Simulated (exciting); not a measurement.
Ba2ZrO4, space group I4/mmm, Zr L₃ edge of atom 3, with 4 O at 2.10 Å and 2 O at 2.34 Å (distorted octahedral, site symmetry 4/mmm); the tensor is averaged over the atoms equivalent by symmetry. Method: exciting, all-electron LAPW+lo, LDA, exchange and screened direct term (singlet BSE), 2×2×3 shifted k points, 70 conduction bands, |G+q| up to 3 bohr⁻¹ (2 in the exchange term), full RPA screening with nempty = 103, Lorentzian half width 0.79 eV.

```
Ba Zr O
1.0
    -2.10225    2.10225    6.79350
     2.10225   -2.10225    6.79350
     2.10225    2.10225   -6.79350
Ba Zr O
2 1 4
Direct
  0.64760 0.64760 0.00000
  0.35240 0.35240 0.00000
  0.00000 0.00000 0.00000
  0.00000 0.50000 0.50000
  0.50000 0.00000 0.50000
  0.82800 0.82800 0.00000
  0.17200 0.17200 0.00000
```

Energy from the Kohn–Sham onset, core level to the lowest empty state found on the meshes used; scaled to the maximum of the polarisation mean:

```csv
E (eV),curve 1,curve 2
-8.0,0.03,0.03
-7.5,0.03,0.03
-7.0,0.04,0.04
-6.5,0.05,0.04
-6.0,0.06,0.05
-5.5,0.07,0.07
-5.0,0.10,0.09
-4.5,0.14,0.13
-4.0,0.21,0.20
-3.5,0.36,0.33
-3.0,0.65,0.60
-2.5,1.00,0.95
-2.0,0.85,0.86
-1.5,0.55,0.54
-1.0,0.45,0.39
-0.5,0.55,0.41
0.0,0.74,0.53
0.5,0.62,0.66
1.0,0.38,0.71
1.5,0.25,0.50
2.0,0.18,0.31
2.5,0.15,0.21
3.0,0.13,0.16
3.5,0.13,0.13
4.0,0.11,0.12
4.5,0.10,0.12
5.0,0.09,0.11
5.5,0.08,0.10
6.0,0.08,0.09
6.5,0.07,0.07
7.0,0.07,0.07
7.5,0.07,0.07
8.0,0.06,0.05
8.5,0.06,0.04
9.0,0.06,0.04
9.5,0.07,0.04
10.0,0.08,0.05
10.5,0.08,0.05
11.0,0.08,0.05
11.5,0.07,0.05
12.0,0.07,0.05
12.5,0.07,0.06
13.0,0.08,0.07
13.5,0.09,0.08
14.0,0.10,0.09
14.5,0.10,0.09
15.0,0.09,0.09
15.5,0.09,0.08
16.0,0.08,0.08
16.5,0.08,0.09
17.0,0.08,0.08
17.5,0.08,0.08
18.0,0.08,0.08
18.5,0.08,0.07
19.0,0.07,0.07
19.5,0.06,0.06
20.0,0.06,0.06
20.5,0.05,0.06
21.0,0.05,0.05
21.5,0.05,0.05
22.0,0.06,0.05
22.5,0.06,0.05
23.0,0.06,0.06
23.5,0.06,0.06
24.0,0.06,0.06
```

The curves are the diagonal elements of Im ε for ε ∥ c and ⊥ c. Which is which?

Curve 1: ε ∥ c, maxima -2.4 eV (1.02), 0.1 eV (0.75) and 14.5 eV (0.10). Curve 2: ε ⊥ c, maxima -2.4 eV (0.99) and 0.8 eV (0.72).

Measured cost of this study's runs, whether or not they are used above (exciting, LDA, LAPW, Ba2ZrO4, 7 atoms), on shared hosts:

| run | k-mesh | empty bands | hardware | runs | wall time |
| --- | --- | --- | --- | --- | --- |
| SCF | 3×3×4 | – | 4 MPI ranks of Arm Neoverse N1 | 2 | 4.2 to 4.3 min each |
| core-level BSE | 2×2×3 | 70 | 4 MPI ranks of Arm Neoverse N1 | 1 | 28 min |
| independent-particle core spectrum, from stored matrix elements | 2×2×3 | 70 | 4 threads of Arm Neoverse N1 | 1 | 3 s |
| core-level BSE without the direct term, from stored matrix elements | 2×2×3 | 70 | 4 threads of Arm Neoverse N1 | 1 | 32 s |
| core-level BSE (altered settings) | 2×2×3 | 70 | 4 MPI ranks of Arm Neoverse N1 | 1 | 22 min |
| SCF (altered settings) | 3×3×4 | – | 4 MPI ranks of Arm Neoverse N1 | 1 | 4.2 min |
| core-level BSE (altered settings) | 1×1×2 | 70 | 2 MPI ranks × 2 threads of Arm Neoverse N1 | 1 | 3.5 min |

Each time is that of one step. Some steps read the files of earlier runs, which need not all be listed here.

[Banner, clock and machine lines of the logs are left out without a mark of their own.]

[Logs are printed without paths, hosts, clocks, repeated set-up lines and the standing remarks that a program may print on its own settings, such as how far it seeks lower states.]

[Hosts, paths, dates, database ids (printed as entryN), source tags and the programs' standing remarks are cut or masked in the printed files.]
